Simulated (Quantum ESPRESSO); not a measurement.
**NaCl (Fm-3m): potentials for phonons**

Wanted: the same phonon run on NaCl (Fm-3m) at several levels.

Program: Quantum ESPRESSO 7.5. Level of theory: DFT LDA, scalar-relativistic, plane waves, PseudoDojo norm-conserving pseudopotentials. Results are calculated unless marked as measured.

The database entry behind the starting cell differs from later determinations by our own check (an axis about 0.4 % short against later determinations), so it need not match the best structure at ambient conditions.

## (1) Starting point

It takes space group Fm-3m (No. 225, cubic). Conventional cell: a = 5.620 Å, b = 5.620 Å, c = 5.620 Å, α = 90.00°, β = 90.00°, γ = 90.00°. Na has 6 Cl at 2.81 Å nearest. Cl has 6 Na at 2.81 Å nearest. Farther neighbours and most contacts between anions are not listed.

## (2) A first look

Before anything dear is run, a loose run with smearing shows whether this is a metal and how far the cell is from rest.

Contents of probe.in:

```
&control
   calculation = 'scf'
   prefix = 'x'
   outdir = './tmp'
   pseudo_dir = './pseudo'
   tprnfor = .true.
   tstress = .true.
   verbosity = 'high'
/
&system
   ibrav = 0
   nat = 2
   ntyp = 2
   ecutwfc = 88.0
   occupations = 'smearing'
   smearing = 'gaussian'
   degauss = 0.01
/
&electrons
   conv_thr = 1.0d-07
   mixing_beta = 0.7
   electron_maxstep = 100
/
ATOMIC_SPECIES
 Na     22.9898  Na.upf
 Cl     35.4500  Cl.upf
CELL_PARAMETERS angstrom
     0.000000000    2.810000000    2.810000000
     2.810000000    0.000000000    2.810000000
     2.810000000    2.810000000    0.000000000
ATOMIC_POSITIONS crystal
 Na     0.000000000   0.000000000   0.000000000
 Cl     0.500000000   0.500000000   0.500000000
K_POINTS automatic
 6 6 6 0 0 0
```

On the command line:

```bash
OMP_NUM_THREADS=1 mpirun -n 4 pw.x -nk 4 -in probe.in > probe.out
```

Log:

```text
[banners, grids, parts of the stress and lines that vanish by symmetry left out]
Program PWSCF v.7.5
     Message from routine setup:
     using ibrav=0 with symmetry is DISCOURAGED, use correct ibrav instead
[...]
kinetic-energy cutoff     =      88.0000  Ry
     charge density cutoff     =     352.0000  Ry
     scf convergence threshold =      1.0E-07
[...]
Exchange-correlation= SLA  PW   NOGX NOGC
                           (   1   4   0   0   0   0   0)
[...]
48 Sym. Ops., with inversion, found
[...]
(     0          1          0      )
                  (     0          0          1      )
[...]
( -0.0000000  1.0000000  0.0000000 )
                  ( -0.0000000  0.0000000  1.0000000 )
[...]
(     1          0         -1      )
                  (     0          0         -1      )
[...]
(  0.0000000 -1.0000000 -0.0000000 )
[...]
(    -1          1          0      )
                  (     0          1         -1      )
[...]
( -1.0000000  0.0000000 -0.0000000 )
                  ( -0.0000000  1.0000000 -0.0000000 )
[...]
number of k points=    16  Gaussian smearing, width (Ry)=  0.0100
[...]
End of self-consistent calculation
[...]
the Fermi energy is     4.4187 ev
!    total energy              =    -124.29551347 Ry
[...]
convergence has been achieved in   6 iterations
[...]
atom    1 type  1   force =    -0.00000000   -0.00000000    0.00000000
     atom    2 type  2   force =     0.00000000    0.00000000   -0.00000000
[...]
Total force =     0.000000     Total SCF correction =     0.000000
[...]
total   stress  (Ry/bohr**3)                   (kbar)     P=      -21.77
[...]
XML data file, charge density, pseudopotentials, collected wavefunctions

   JOB DONE.
```

Run time: 3 s. Hardware: 4 MPI ranks of Intel Xeon Platinum 8375C at 2.90GHz (Ice Lake), shared host.

This step gave:

| Item | Value |
| --- | --- |
| volume per atom | 22.19 Å³ |
| pressure | -2.177 GPa |
| gap on the k-mesh | 4.733 eV |

A gap of 4.7 eV opens on this mesh, so the crystal is taken as an insulator; the start stands at -2.2 GPa.

## (3) Relaxation

The relaxation runs at a cutoff a fifth above that of the response, since stress converges more slowly with the basis than frequencies do. Forces and stress are brought to rest with tight thresholds.

Contents of relax.in:

```
&control
   calculation = 'vc-relax'
   prefix = 'x'
   outdir = './tmp'
   pseudo_dir = './pseudo'
   tprnfor = .true.
   tstress = .true.
   forc_conv_thr = 2.0d-05
   etot_conv_thr = 1.0d-07
   nstep = 40
/
&system
   ibrav = 0
   nat = 2
   ntyp = 2
   ecutwfc = 106
   occupations = 'fixed'
   nbnd = 10
/
&electrons
   conv_thr = 1.0d-11
   mixing_beta = 0.7
   electron_maxstep = 100
/
&ions
/
&cell
   press_conv_thr = 0.2
/
ATOMIC_SPECIES
 Na     22.9898  Na.upf
 Cl     35.4500  Cl.upf
CELL_PARAMETERS angstrom
     0.000000000    2.810000000    2.810000000
     2.810000000    0.000000000    2.810000000
     2.810000000    2.810000000    0.000000000
ATOMIC_POSITIONS crystal
 Na     0.000000000   0.000000000   0.000000000
 Cl     0.500000000   0.500000000   0.500000000
K_POINTS automatic
 6 6 6 0 0 0
```

On the command line:

```bash
OMP_NUM_THREADS=1 mpirun -n 4 pw.x -nk 4 -in relax.in > relax.out
```

Log:

```text
[banners, grids, parts of the stress and lines that vanish by symmetry left out]
[banner, memory and clock lines left out]
Program PWSCF v.7.5

[...]
kinetic-energy cutoff     =     106.0000  Ry
     charge density cutoff     =     424.0000  Ry
     scf convergence threshold =      1.0E-11
[...]
energy convergence thresh.=      1.0E-07
     force convergence thresh. =      2.0E-05
     press convergence thresh. =      2.0E-01
     Exchange-correlation= SLA  PW   NOGX NOGC
                           (   1   4   0   0   0   0   0)
[...]
48 Sym. Ops., with inversion, found
[...]
number of k points=    16
[...]
End of self-consistent calculation
[...]
highest occupied, lowest unoccupied level (ev):     0.9000    5.6336
!    total energy              =    -124.29553865 Ry
[...]
convergence has been achieved in   9 iterations
[...]
atom    1 type  1   force =     0.00000000    0.00000000   -0.00000000
     atom    2 type  2   force =    -0.00000000   -0.00000000    0.00000000
     Total force =     0.000000     Total SCF correction =     0.000000
[...]
total   stress  (Ry/bohr**3)                   (kbar)     P=      -21.92
[...]
number of bfgs steps    =   0
[...]
CELL_PARAMETERS (angstrom)
[...]
ATOMIC_POSITIONS (crystal)
Na              -0.0000000000       -0.0000000000        0.0000000000
Cl               0.5000000000        0.5000000000        0.5000000000
[...]
New effective cutoffs (rho, wfc):  427.05  106.77
[...]
End of self-consistent calculation
[...]
highest occupied, lowest unoccupied level (ev):     0.9867    5.7632
!    total energy              =    -124.29600824 Ry
[...]
convergence has been achieved in   6 iterations
[...]
atom    1 type  1   force =     0.00000000    0.00000000    0.00000000
     atom    2 type  2   force =     0.00000000    0.00000000    0.00000000
     Total force =     0.000000     Total SCF correction =     0.000000
[...]
total   stress  (Ry/bohr**3)                   (kbar)     P=      -19.48
[...]
number of bfgs steps    =   1
[...]
WARNING: bfgs curvature condition failed, Theta= 0.907
[...]
CELL_PARAMETERS (angstrom)
[...]
ATOMIC_POSITIONS (crystal)
Na              -0.0000000000       -0.0000000000        0.0000000000
Cl               0.5000000000        0.5000000000        0.5000000000
[...]
New effective cutoffs (rho, wfc):  431.88  107.98
[...]
End of self-consistent calculation
[...]
highest occupied, lowest unoccupied level (ev):     1.1199    5.9624
!    total energy              =    -124.29659907 Ry
[...]
convergence has been achieved in   7 iterations
[...]
atom    1 type  1   force =     0.00000000    0.00000000    0.00000000
     atom    2 type  2   force =    -0.00000000   -0.00000000    0.00000000
     Total force =     0.000000     Total SCF correction =     0.000000
[...]
total   stress  (Ry/bohr**3)                   (kbar)     P=      -15.53
[...]
number of bfgs steps    =   2
[...]
CELL_PARAMETERS (angstrom)
[...]
ATOMIC_POSITIONS (crystal)
[...]
New effective cutoffs (rho, wfc):  439.28  109.83
[...]
End of self-consistent calculation
[...]
highest occupied, lowest unoccupied level (ev):     1.3269    6.2725
!    total energy              =    -124.29721125 Ry
[...]
convergence has been achieved in   7 iterations
[...]
atom    1 type  1   force =     0.00000000    0.00000000   -0.00000000
     atom    2 type  2   force =    -0.00000000   -0.00000000    0.00000000
     Total force =     0.000000     Total SCF correction =     0.000000
[...]
total   stress  (Ry/bohr**3)                   (kbar)     P=       -8.88
[...]
number of bfgs steps    =   3
[...]
CELL_PARAMETERS (angstrom)
[...]
ATOMIC_POSITIONS (crystal)
[...]
New effective cutoffs (rho, wfc):  449.06  112.28
[...]
End of self-consistent calculation
[...]
highest occupied, lowest unoccupied level (ev):     1.6057    6.6912
!    total energy              =    -124.29746599 Ry
[...]
convergence has been achieved in   7 iterations
[...]
atom    1 type  1   force =     0.00000000   -0.00000000    0.00000000
     atom    2 type  2   force =     0.00000000    0.00000000   -0.00000000
     Total force =     0.000000     Total SCF correction =     0.000000
[...]
total   stress  (Ry/bohr**3)                   (kbar)     P=        1.07
[...]
number of bfgs steps    =   4
[...]
CELL_PARAMETERS (angstrom)
[...]
ATOMIC_POSITIONS (crystal)
[...]
New effective cutoffs (rho, wfc):  448.01  112.01
[...]
End of self-consistent calculation
[...]
highest occupied, lowest unoccupied level (ev):     1.5755    6.6458
!    total energy              =    -124.29746931 Ry
[...]
convergence has been achieved in   7 iterations
[...]
atom    1 type  1   force =    -0.00000000    0.00000000   -0.00000000
     atom    2 type  2   force =     0.00000000    0.00000000    0.00000000
     Total force =     0.000000     Total SCF correction =     0.000000
[...]
total   stress  (Ry/bohr**3)                   (kbar)     P=       -0.06
[...]
number of bfgs steps    =   5
[...]
CELL_PARAMETERS (angstrom)
[...]
ATOMIC_POSITIONS (crystal)
[...]
New effective cutoffs (rho, wfc):  448.07  112.03
[...]
End of self-consistent calculation
[...]
highest occupied, lowest unoccupied level (ev):     1.5771    6.6482
!    total energy              =    -124.29746932 Ry
[...]
convergence has been achieved in   4 iterations
[...]
atom    1 type  1   force =    -0.00000000   -0.00000000    0.00000000
     atom    2 type  2   force =     0.00000000    0.00000000   -0.00000000
     Total force =     0.000000     Total SCF correction =     0.000000
[...]
total   stress  (Ry/bohr**3)                   (kbar)     P=       -0.00
[...]
bfgs converged in   7 scf cycles and   6 bfgs steps
[...]
End of BFGS Geometry Optimization
     Final enthalpy           =    -124.2974693173 Ry
     File ./tmp/x.bfgs deleted, as requested
[...]
CELL_PARAMETERS (angstrom)
[...]
ATOMIC_POSITIONS (crystal)
Na              -0.0000000000       -0.0000000000        0.0000000000
Cl               0.5000000000        0.5000000000        0.5000000000
[...]
Final scf calculation at the relaxed structure.
[...]
kinetic-energy cutoff     =     106.0000  Ry
     charge density cutoff     =     424.0000  Ry
     scf convergence threshold =      1.0E-13
[...]
press convergence thresh. =      2.0E-01
     Exchange-correlation= SLA  PW   NOGX NOGC
                           (   1   4   0   0   0   0   0)
[...]
48 Sym. Ops., with inversion, found
[...]
number of k points=    16
[...]
End of self-consistent calculation
[...]
highest occupied, lowest unoccupied level (ev):     1.5771    6.6482
!    total energy              =    -124.29746756 Ry
[...]
convergence has been achieved in  11 iterations
[...]
atom    1 type  1   force =    -0.00000000    0.00000000   -0.00000000
     atom    2 type  2   force =     0.00000000   -0.00000000    0.00000000
     Total force =     0.000000     Total SCF correction =     0.000000
[...]
total   stress  (Ry/bohr**3)                   (kbar)     P=        0.01
[...]
XML data file, charge density, pseudopotentials, collected wavefunctions
```

Wall time 20 s (4 MPI ranks).

Step by step:

| step | energy less that of the first step (eV) | largest force (eV/Å) | pressure (GPa) | volume (Å³) |
| --- | --- | --- | --- | --- |
| 1 | 0.0000 | 0.0000 | -2.19 | 44.38 |
| 2 | -0.0064 | 0.0000 | -1.95 | 43.88 |
| 3 | -0.0144 | 0.0000 | -1.55 | 43.15 |
| 4 | -0.0228 | 0.0000 | -0.89 | 42.06 |
| 5 | -0.0262 | 0.0000 | 0.11 | 40.69 |
| 6 | -0.0263 | 0.0000 | -0.01 | 40.84 |
| 7 | -0.0263 | 0.0000 | 0.00 | 40.83 |
| 8 | -0.0262 | 0.0000 | 0.00 | 40.83 |

| conventional cell, symmetrised | before | after | change |
| --- | --- | --- | --- |
| a (Å) | 5.620 | 5.466 | -2.7 % |
| b (Å) | 5.620 | 5.466 | -2.7 % |
| c (Å) | 5.620 | 5.466 | -2.7 % |
| volume (Å³/atom) | 22.19 | 20.42 | -8.0 % |

Final coordinates:

```
CELL_PARAMETERS angstrom
0.00000 2.73307 2.73307
2.73307 0.00000 2.73307
2.73307 2.73307 0.00000
ATOMIC_POSITIONS crystal
Na 0.00000 0.00000 0.00000
Cl 0.50000 0.50000 0.50000
```

The last row of the table of steps is pw.x's closing run on a basis chosen anew for the final cell, so its energy can jump.

Numbers from this step:

| Quantity | Value |
| --- | --- |
| volume per atom | 20.42 Å³ |
| pressure | 0.001 GPa |
| gap on the k-mesh | 5.071 eV |

The volume changes by -8.0 % from the cell with which this run began.

## (4) Ground state

The response is built on this ground state, so it is converged far tighter than an energy would need. With a gap, occupations are fixed, which also allows the response to an electric field.

Contents of scf.in:

```
&control
   calculation = 'scf'
   prefix = 'x'
   outdir = './tmp'
   pseudo_dir = './pseudo'
   tprnfor = .true.
   tstress = .true.
/
&system
   ibrav = 0
   nat = 2
   ntyp = 2
   ecutwfc = 88.0
   occupations = 'fixed'
   nbnd = 10
/
&electrons
   conv_thr = 1.0d-12
   mixing_beta = 0.7
   electron_maxstep = 100
/
ATOMIC_SPECIES
 Na     22.9898  Na.upf
 Cl     35.4500  Cl.upf
CELL_PARAMETERS angstrom
     0.000000000    2.733067526    2.733067526
     2.733067526    0.000000000    2.733067526
     2.733067526    2.733067526    0.000000000
ATOMIC_POSITIONS crystal
 Na     0.000000000   0.000000000   0.000000000
 Cl     0.500000000   0.500000000   0.500000000
K_POINTS automatic
 6 6 6 0 0 0
```

On the command line:

```bash
OMP_NUM_THREADS=1 mpirun -n 4 pw.x -nk 4 -in scf.in > scf.out
```

Log:

```text
[banners, grids, parts of the stress and lines that vanish by symmetry left out]
[banner, memory and clock lines left out]
Program PWSCF v.7.5

[...]
kinetic-energy cutoff     =      88.0000  Ry
     charge density cutoff     =     352.0000  Ry
     scf convergence threshold =      1.0E-12
[...]
Exchange-correlation= SLA  PW   NOGX NOGC
                           (   1   4   0   0   0   0   0)
[...]
48 Sym. Ops., with inversion, found
[...]
number of k points=    16
[...]
End of self-consistent calculation
[...]
highest occupied, lowest unoccupied level (ev):     1.5771    6.6483
!    total energy              =    -124.29744201 Ry
[...]
convergence has been achieved in  10 iterations
[...]
atom    1 type  1   force =    -0.00000000   -0.00000000    0.00000000
     atom    2 type  2   force =    -0.00000000    0.00000000    0.00000000
     Total force =     0.000000     Total SCF correction =     0.000000
[...]
total   stress  (Ry/bohr**3)                   (kbar)     P=       -0.01
[...]
XML data file, charge density, pseudopotentials, collected wavefunctions
```

Run time: 3.4 s. Hardware: 4 MPI ranks.

This step gave:

* pressure: -0.001 GPa

The cell stands at -0.001 GPa, close enough for phonons.

(Continued in part 2 of 3.)

[Host names and launcher messages were left out of these logs when they were recorded.]

[Logs are printed without paths, hosts, clocks, repeated set-up lines and the standing remarks that a program may print on its own settings, such as how far it seeks lower states.]

[Hosts, paths, dates, database ids (printed as entryN), source tags and the programs' standing remarks are cut or masked in the printed files.]
